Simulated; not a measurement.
# Br_F in MgF2 (P4_2/mnm), charge −1, part 2 of 2

Aim: the structure, spin and electronic states of Br_F in MgF2 (P4_2/mnm) with charge −1. The model is a cell of 72 host atoms with 1 F taken out and 1 Br put in.

Plane-wave PAW DFT, PBEsol; relaxation and single points of a defect supercell at fixed charge in a uniform background.

So far: The structure; Relaxation, PBEsol.

## (2) Relaxation, PBEsol (continued)

Level of this step: plane-wave PAW DFT, PBEsol; relaxation of all atoms of a defect supercell at fixed charge in a uniform background; PAW set soft_1.

Step by step:

| step | energy less that of the first step (eV) | largest force component (eV/Å) |
| --- | --- | --- |
| 1 | 0.0000 | 7.2203 |
| 2 | -3.4869 | 2.4983 |
| 3 | -4.9675 | 0.6241 |
| 4 | -5.0834 | 0.1258 |
| 5 | -5.0880 | 0.0183 |
| 6 | -5.0880 | 0.0183 |
| 7 | -5.0882 | 0.0059 |
| 8 | -5.0882 | 0.0047 |
| 9 | -5.0882 | 0.0035 |
| 10 | -5.0883 | 0.0049 |
| 11 | -5.0884 | 0.0069 |

The atoms that moved most (Å, from the sites as typed, ahead of the random displacement, the mean shift of all atoms taken out):

| atom | dx | dy | dz | length |
| --- | --- | --- | --- | --- |
| Mg25 | -0.297 | 0.321 | 0.000 | 0.437 |
| Mg68 | 0.211 | -0.204 | 0.147 | 0.328 |
| Mg62 | 0.210 | -0.201 | -0.148 | 0.326 |
| F30 | -0.181 | 0.192 | 0.000 | 0.264 |
| F35 | -0.183 | 0.173 | 0.022 | 0.252 |
| F29 | -0.182 | 0.171 | -0.021 | 0.250 |
| F27 | -0.146 | 0.160 | -0.017 | 0.217 |
| F33 | -0.144 | 0.159 | 0.017 | 0.216 |

The largest force component ends at 0.0069 eV/Å, within the tolerance of 0.02 eV/Å. The energy fell by 5.09 eV, counted from the randomly displaced start.

Neighbours of Br28 at the end:

| atom | distance (Å) |
| --- | --- |
| Mg25 | 2.321 |
| Mg62 | 2.384 |
| Mg68 | 2.384 |
| F48 | 2.800 |
| F29 | 2.902 |
| F35 | 2.903 |
| F9 | 2.948 |
| F15 | 2.949 |
| F33 | 2.953 |
| F27 | 2.955 |

## (3) Single point

The relaxed structure is kept and the sampling changed to a 2×2×2 shifted mesh. This run also reports how far each state near the gap is spread, and the spin density at the nuclei.

The sampling is now a 2×2×2 shifted mesh.

qm1_M1.point/input.yaml reads:

```yaml
crystal:
  checkpoint: "../qm1_M1.relax.run"
  host: checkpoint
total_charge: -1
basis:
  ecutwfc: 420
  xc_grid: 2
hamiltonian:
  xc: pbesol
  pseudopotentials: { kind: paw, paw: { folder: soft_1 }, xc_functional: pbe }
kpoints:
  mp_grid: { grid: [2, 2, 2], shift: [0.5, 0.5, 0.5] }
magnetization:
  spin_polarized: true
  initial_magnetization: 1
  spin_locking: { lock_magnetization: hard }
scf:
  occupations: { method: fermi_dirac, width: 0.01 }
  max_iter: 100
output:
  forces: true
  eigenvalues: true
  charged_corrections:
    epsilon: [2.03, 2.03, 2.06]
    static_epsilon: [5.73, 5.73, 4.84]
    defect_position: [0.401731, 0.598269, 0.5]
  eigenstates: { localisation: true }
  populations: true
  efg: {}
  band_densities: [{ bands: [v1, v1] }, { bands: [c1, c1] }]
  write_density: true
  write_potential: true
  volumetric_format: npy
checkpoint:
  read: "../qm1_M1.relax.run"
  write: "../qm1_M1.point.run"
  compress: false
  write_wavefunctions: false
  write_every: 100000
```

Started as:

```sh
$ dft run input.yaml --threads 4 --pin off --max-ram 7536MiB --backend cpu --events-out ev --progress --plain --runs-dir out
```

Numbers of over 12 decimals in the logs are rounded to 6 here.

What it wrote:

```text
[...]
crystal.checkpoint: the structure is that of <dir>, a `relax` run, at its step 11: its result, under pbesol at a charge of -1 e; 72 atoms read, 0 with a starting moment; crystal.structure_sha256 for this input is
[...]
Crystal: 72 atoms, lattice volume = 791.292 Å³
Basis set: ecut = 420 eV, 15483 PW (Γ), exchange–correlation on 128×128×128 points (8 copies of the dense FFT grid, shifted against one another)
Bands: 361, of which v1, the nominal top of the filled ones, is band 289 counted from 1 (288 counted from 0)
Symmetry: 1 space group operations
[...]
k-points: 4 of 8 (time reversal used)
[...]
Stability of the state it starts from, as read at its close in the collinear treatment: not read negative (Ritz values of 1 − χ₀K, real part plus size of imaginary part, from 1.0 to 1.4, by its mixing steps under no symmetry); [...]
Starting moments: Σ|m| = 1 μB on 72 of 72 sites; this step starts from the density that it was given
[...]
iter 1 solved again at ethr=4.55e-8 eV; its pass at ethr=3.10e-3 eV (dr2=2.62e-4 eV) is discarded
[...]
SCF iter   5: F=-86354.446714 eV  HF=-86354.446714 eV  |F-HF|=5.36e-9  |Δ(HF+E_count)|=   9.61e-8  Δρ=1.09e-6 (↑1.09e-6 ↓9.74e-7)  dr2=4.85e-8  dr2_m=2.85e-10  M=1.000 μB ∫|m|=1.013 μB  ethr=1.73e-11  ⟨swp⟩=8.4  Hψ=18636  notcnv=0
SCF 1 converged in 5 iterations: F = -86354.446714 eV  dr2 = 4.85e-8
[...]
SCF converged after 5 iterations
Magnetization: 1.0000 μB (289.0000 up, 288.0000 down)
Absolute magnetization: 1.0141 μB (∫|ρ↑−ρ↓|, with the PAW one-centre terms)
[...]
Per-site moments (μB) at R_I (Å): [(0.00349447, 0.814293), (0.00342973, 0.810048), (0.00243602, 0.821200), [... 69 left out ...]
Free energy (F): -86354.446714 eV
[...]
Internal energy: -86354.446714 eV  (E = F + TS)
E sigma→0 (E₀):  -86354.446714 eV
Fermi energy:    9.930692 (↑ 10.493619, ↓ 7.086974) eV
[...]
--- Forces (eV/Å), atoms counted from 1 ---
  atom   1  Mg    -0.00372246     0.00294748     0.00262555
  atom   2  Mg     0.00253000    -0.00168714     0.00025237
  [... 6 atoms left out ...]
  atom   9  F      0.00390564    -0.00664517    -0.00343552
  [... 5 atoms left out ...]
  atom  15  F      0.00213109    -0.00384618     0.00642443
  [... 9 atoms left out ...]
  atom  25  Mg    -0.00223553     0.00370059    -0.00128303
  [... 1 atom left out ...]
  atom  27  F      0.00187410    -0.00401332     0.00160024
  atom  28  Br     0.00073968    -0.00144472     0.00026833
  [... 19 atoms left out ...]
  atom  48  F      0.00564447    -0.00265027     0.00054381
  [... 13 atoms left out ...]
  atom  62  Mg    -0.00143404    -0.00021956    -0.00080897
  [... 2 atoms left out ...]
  atom  65  F     -0.00172650    -0.00038120    -0.00357130
  [... 2 atoms left out ...]
  atom  68  Mg    -0.00133290     0.01015138     0.00371866
  [... 2 atoms left out ...]
  atom  71  F      0.00168964    -0.00104157    -0.00026558
  [... 1 atom left out ...]
  max |Σ_I F_I| component: 2.76e-5 eV/Å
--- PAW observables at the nuclei: V_zz in 10²¹ V/m², potentials from the cell's mean, atoms counted from 1 ---
  [... 16 lines on atoms farther from the defect left out ...]
  atom   9  F  V_zz =    -5.197530   η = 0.4255   by run symmetry: allowed
            electrostatic potential = -735.945488 V   contact ρ = 3115.274355 e/Å³   contact ρ_s (e/Å³): all electrons +0.429617, valence +0.444629
  [... 10 lines on atoms farther from the defect left out ...]
  atom  15  F  V_zz =    -5.193181   η = 0.4264   by run symmetry: allowed
[...]
atom  25  Mg V_zz =    -1.983982   η = 0.5160   by run symmetry: allowed
[...]
atom  27  F  V_zz =    -5.407546   η = 0.2604   by run symmetry: allowed
[...]
atom  28  Br V_zz =    -9.492857   η = 0.6182   by run symmetry: allowed
[...]
atom  48  F  V_zz =    -4.880320   η = 0.4347   by run symmetry: allowed
[...]
atom  62  Mg V_zz =    -1.142085   η = 0.9199   by run symmetry: allowed
[...]
atom  65  F  V_zz =    -5.144443   η = 0.4138   by run symmetry: allowed
[...]
atom  68  Mg V_zz =    -1.146805   η = 0.9291   by run symmetry: allowed
[...]
atom  71  F  V_zz =    -5.153659   η = 0.4129   by run symmetry: allowed
[...]
F Makov-Payne    = n/a  (the rows are of the electrons' constant alone; dft place-levels tells what screens the charge)
[...]
--- Band table (eV; the first three rows and the last of 8) ---
[...]
[... further k-points left out ...]
--- Löwdin populations: 72 sites ---
  site symbol       q [e]    m [muB]
     0     Mg      8.3768     0.0312
     1     Mg      8.3751     0.0311
  [... 6 atoms left out ...]
     8      F      7.7807     0.0041
  [... 5 atoms left out ...]
    14      F      7.7806     0.0041
  [... 9 atoms left out ...]
    24     Mg      8.4024     0.0207
  [... 1 atom left out ...]
    26      F      7.7799     0.0038
    27     Br      7.6319     0.0108
  [... 19 atoms left out ...]
    47      F      7.7818     0.0043
  [... 13 atoms left out ...]
    61     Mg      8.4066     0.0267
  [... 2 atoms left out ...]
    64      F      7.7807     0.0042
  [... 2 atoms left out ...]
    67     Mg      8.4067     0.0268
  [... 2 atoms left out ...]
    70      F      7.7807     0.0042
  [... 1 atom left out ...]
  spilling = 0.004408 (of n_electrons = 577.000000)
--- Band densities, each state counted as filled ---
  window                                       electrons  max residual (eV)  cut levels
  bands: [v1, v1]                    1.000000 + 1.000000             4.3e-5           0
  bands: [c1, c1]                    1.000000 + 1.000000             9.2e-5           0
```

The job ended after 3.3 min (4 threads of Arm Neoverse V1, shared host; peak memory 5.3 GiB).

Under PBEsol at a 2×2×2 shifted mesh the largest force component on this structure is 0.01 eV/Å.

States next to the filling edge at the first k-point, on the run's own zero (eigenstates.tsv). The participation number counts the atoms that a state is spread over, of 72; bands count from 0.

| spin | band | energy (eV) | occupation | participation | largest share on | share |
| --- | --- | --- | --- | --- | --- | --- |
| down | 282 | 2.123 | 1.00 | 29.9 | F15 | 0.05 |
| down | 283 | 2.138 | 1.00 | 23.6 | F4 | 0.09 |
| down | 284 | 2.298 | 1.00 | 39.2 | F24 | 0.04 |
| down | 285 | 3.321 | 1.00 | 3.5 | Br28 | 0.52 |
| down | 286 | 3.667 | 1.00 | 2.5 | Br28 | 0.63 |
| down | 287 | 4.207 | 1.00 | 1.9 | Br28 | 0.72 |
| down | 288 | 9.968 | 0.00 | 70.5 | F53 | 0.02 |
| down | 289 | 11.155 | 0.00 | 53.9 | F18 | 0.03 |
| down | 290 | 11.215 | 0.00 | 57.8 | F57 | 0.02 |
| down | 291 | 11.305 | 0.00 | 61.5 | F72 | 0.03 |
| down | 292 | 12.115 | 0.00 | 55.2 | F18 | 0.03 |
| up | 283 | 2.130 | 1.00 | 23.6 | F4 | 0.09 |
| up | 284 | 2.290 | 1.00 | 39.2 | F24 | 0.04 |
| up | 285 | 3.315 | 1.00 | 3.5 | Br28 | 0.52 |
| up | 286 | 3.660 | 1.00 | 2.5 | Br28 | 0.63 |
| up | 287 | 4.199 | 1.00 | 1.9 | Br28 | 0.72 |
| up | 288 | 9.898 | 1.00 | 70.4 | F53 | 0.02 |
| up | 289 | 11.085 | 0.00 | 53.9 | F18 | 0.03 |
| up | 290 | 11.148 | 0.00 | 57.8 | F57 | 0.03 |
| up | 291 | 11.239 | 0.00 | 61.3 | F72 | 0.03 |
| up | 292 | 12.047 | 0.00 | 55.1 | F18 | 0.03 |
| up | 293 | 12.169 | 0.00 | 58.2 | F54 | 0.03 |

Under PBEsol at the first k-point of a 2×2×2 shifted mesh, the highest filled state is spin up, spread over 70 of 72 atoms, and the lowest empty one, 0.07 eV above it, is spin down, spread over 70 of 72 atoms.

Valence electrons by atom (Löwdin), nearest atoms first, with the excess over far atoms of the same element, which can also hold differences between inequivalent host sites (the log counts sites from 0):

| atom | distance from the centre (Å) | electrons | excess |
| --- | --- | --- | --- |
| Br28 | 0.14 | 7.632 | - |
| Mg62 | 2.31 | 8.407 | 0.030 |
| Mg68 | 2.31 | 8.407 | 0.030 |
| Mg25 | 2.43 | 8.402 | 0.026 |
| F48 | 2.69 | 7.782 | 0.001 |
| F65 | 2.91 | 7.781 | 0.000 |
| F71 | 2.91 | 7.781 | 0.000 |
| F9 | 2.96 | 7.781 | 0.000 |

The atoms' spheres hold 0.21 of the 1 μB, none over 0.01 μB.

Isotropic hyperfine couplings from the contact spin densities (Fermi contact term with core polarisation, no dipolar part), the largest:

| atom | isotope | distance from the centre (Å) | contact spin density (e/Å³) | A (MHz) |
| --- | --- | --- | --- | --- |
| F53 | 19F | 5.00 | 0.578 | 360.2 |
| F47 | 19F | 5.00 | 0.577 | 359.4 |
| F51 | 19F | 5.00 | 0.574 | 357.8 |
| F45 | 19F | 5.01 | 0.574 | 357.7 |
| F46 | 19F | 6.50 | 0.523 | 326.1 |
| F52 | 19F | 7.25 | 0.522 | 325.4 |
| F40 | 19F | 7.25 | 0.522 | 325.2 |
| F66 | 19F | 3.30 | 0.521 | 324.9 |
| F18 | 19F | 4.48 | 0.519 | 323.7 |
| F6 | 19F | 4.48 | 0.517 | 322.6 |

Spin density in the ab plane at fractional z = 0.500, through the centre, with atoms of Mg and F and Br within 0.45 Å of it.

Values in units of 1e-3 e/Å³, 13 rows by 16 columns, each cell a mean:
```
0.8 5.0 0.6 1.5 2.1 1.7 1.4 1.3 0.5 3.2 1.3 1.1 2.0 1.8 1.5 0.8
0.5 3.5 0.4 1.1 2.0 1.9 1.6 1.2 0.3 5.0 2.3 1.1 2.3 2.3 2.0 1.2
1.4 1.2 0.8 0.9 0.8 1.2 1.0 0.9 0.6 0.6 1.0 1.1 1.5 2.3 2.3 1.8
1.8 2.1 1.7 0.8 0.3 0.3 0.4 0.3 0.8 1.7 2.2 1.4 1.2 1.4 1.4 1.3
1.1 1.8 1.6 0.9 0.3 1.4 1.7 1.3 0.3 1.3 2.1 2.1 1.3 0.5 2.8 0.5
1.1 1.6 1.2 0.7 0.3 1.6 1.8 1.7 0.2 1.0 1.5 1.8 1.2 0.6 5.9 1.0
0.9 0.5 0.3 0.6 0.5 0.4 0.6 0.2 0.2 0.3 0.5 1.2 1.6 1.1 0.8 1.1
0.4 7.8 1.9 0.7 1.6 1.3 0.9 0.8 0.2 3.4 4.5 0.6 2.0 2.3 2.3 1.8
0.6 1.5 0.6 1.2 1.8 2.1 1.8 1.4 0.6 1.8 2.2 0.6 1.8 2.6 2.6 1.9
1.7 1.7 1.9 1.2 1.4 1.5 1.8 1.6 1.5 1.5 1.5 1.0 1.3 1.7 2.2 1.9
1.5 2.1 2.4 2.0 1.3 0.7 0.5 0.5 1.5 2.3 2.6 2.0 1.0 0.4 0.9 0.6
1.0 1.7 2.0 2.4 1.6 0.6 7.1 1.8 1.2 2.4 2.6 2.6 1.4 1.4 8.4 0.7
0.6 0.6 1.1 1.8 1.6 0.5 1.0 0.6 1.3 1.5 1.6 2.0 1.6 0.5 0.7 0.3
```
Columns run along a (9.3 Å), rows up along b (9.3 Å). Atoms in or near the plane, at fractional coordinates: Mg at (0.25, 0.25), F at (0.40, 0.10), F at (0.10, 0.40), Mg at (0.22, 0.78), Br at (0.39, 0.60), F at (0.08, 0.92), Mg at (0.75, 0.25), F at (0.90, 0.10), F at (0.61, 0.39), Mg at (0.75, 0.75), F at (0.90, 0.60), F at (0.59, 0.90).

Electrostatic potential energy in the ab plane at fractional z = 0.500, through the centre, with atoms of Mg and F and Br within 0.45 Å of it. With pseudopotentials it is smooth inside the atoms' cores, unlike the true potential.

Ten even steps from '0' (-64 eV) to '9' (11 eV), each cell a mean:
```
85469999999999878999999999
73248999999999534799999999
84358888999998423799999999
98886337899999756888899999
99972003899999999852379999
99983004899999999710058999
99987447888999999720058999
99999888755689999865588889
99999998510269999998885458
99999998400159999999984237
99999998621379999999996458
99999999876789999999999899
98679999999999988999999999
95336999999999744699999999
95336999999999633599999999
98668877899999855788889999
99998512689999998852378999
99997100389999999720048999
99998300589999999730058999
99998756888899999875588789
99999999853489999998885348
99999999842379999999984237
99999999964589999999996469
99999999999999999999999999
```
Columns run along a (9.3 Å; values clipped at the 3rd and 97th percentile), rows up along b (9.3 Å). Atoms in or near the plane, at fractional coordinates: Mg at (0.25, 0.25), F at (0.40, 0.10), F at (0.10, 0.40), Mg at (0.22, 0.78), Br at (0.39, 0.60), F at (0.08, 0.92), Mg at (0.75, 0.25), F at (0.90, 0.10), F at (0.61, 0.39), Mg at (0.75, 0.75), F at (0.90, 0.60), F at (0.59, 0.90).

Valence density in the ab plane at fractional z = 0.500, through the centre, with atoms of Mg and F and Br within 0.45 Å of it. It is the smooth field of the valence electrons, not physical close to the nuclei.

Ten steps, logarithmic in the rise over the least value, from '0' (0 e/Å³) to '9' (22 e/Å³), each cell a mean:
```
36652100011112344210001111
47873100000013687410000011
46753111000013687421000001
23433552100012465311110001
11126995110001222246521000
00015995111110111279941000
00012552222211000269831111
10001112333321100124323332
10000112332332100011135763
11000113320332100000137874
11100012333332110000125763
11221111233321111100012332
23553111122211244210001111
25875210111112477521000001
26875210000012588621000001
13553221100001466421110000
11222476310001123246621000
00111799510000011279951000
00001588411110000169841111
10001133234321000124423432
10000011357641000001136763
11000001368752100000137874
11110001256631100000125653
12321000123221111100012221
```
Columns run along a (9.3 Å), rows up along b (9.3 Å). Atoms in or near the plane, at fractional coordinates: Mg at (0.25, 0.25), F at (0.40, 0.10), F at (0.10, 0.40), Mg at (0.22, 0.78), Br at (0.39, 0.60), F at (0.08, 0.92), Mg at (0.75, 0.25), F at (0.90, 0.10), F at (0.61, 0.39), Mg at (0.75, 0.75), F at (0.90, 0.60), F at (0.59, 0.90).

From the caveats of place-levels on the PBEsol run of this state at a 2×2×2 shifted mesh, each cut to its opening words:

- charge −1 (1 μB): it parts from the run at its places by a charge that spreads by about 4.4 Å along one vector (1.6 Å or more is wide), by its potential at epsilon [2.03, 2.03, [...]
- charge −1 (1 μB): a band-filling correction moves a carrier to the host's band edge, which changes its energy by -0.836 eV
- charge −1 (1 μB): its displacements don't fall off away from the defect: farther atoms stand 0.067 Å off the host's places
- charge −1 (1 μB): flagged: stability check not made

## (4) Outcome

```
charge                                                                 : −1
total moment                                                           : 1.00 μB, locked in the input
energy gained in the first finished relaxation of this state as set up : 5.09 eV, from the randomly displaced start
largest displacement from the ideal sites                              : 0.44 Å
neighbours of Br28                                                     : Mg 2.32, Mg 2.38, Mg 2.38, F 2.80, F 2.90, F 2.90, F 2.95, F 2.95, F 2.95, F 2.95 Å
move of Br28 off its site                                              : 0.14 Å
highest filled state at the first k-point                              : spin up, spread over 70 of 72 atoms
lowest empty state at the first k-point                                : 0.07 eV above it, spin down, spread over 70 of 72 atoms
```

At charge −1 the cell relaxes by 5.09 eV from its start (a figure that depends in part on that start) in its first finished relaxation; after the last one (PBEsol) atoms stand up to 0.44 Å from the ideal sites; at the first k-point the highest filled state is spread over 70 of 72 atoms and the lowest empty one lies 0.07 eV above it. place-levels (PBEsol) holds charge −1 at 1 μB, and puts (0/−1) at 6.94 eV (with band filling) above the valence top, with a gap of 6.89 eV. The energy fell by 5.088 eV from the randomly displaced start; against the sites as typed, Mg25 ends farthest off, by 0.44 Å, once the mean shift is taken out. Against a neutral run at the same places, place-levels reads the difference in charge as wide (4.44 Å where it is widest against the cell, wide from 1.59 Å); the carrier so read can be that of either run. Under PBEsol at a 2×2×2 shifted mesh, the place-levels run that reads this state adds a band-filling term of -0.84 eV, which it does where it finds carriers beyond a band edge of the host. Under PBEsol the spin or a carrier reads as spread out; as far as it is, those hyperfine couplings shrink as the cell grows and aren't those of a centre alone. Keep in mind: PBEsol makes the gap too small and tends to spread out bound carriers.

[Logs are printed without paths, hosts, clocks, repeated set-up lines and the standing remarks that a program may print on its own settings, such as how far it seeks lower states.]

[Hosts, paths, dates, database ids (printed as entryN), source tags and the programs' standing remarks are cut or masked in the printed files.]

[A defect's name tells the site on which it was built; relaxed atoms can leave that site.]

[For some hosts the program warned that the k-mesh of the response run may be too coarse for force constants and the static dielectric constant; such warnings are not shown here.]
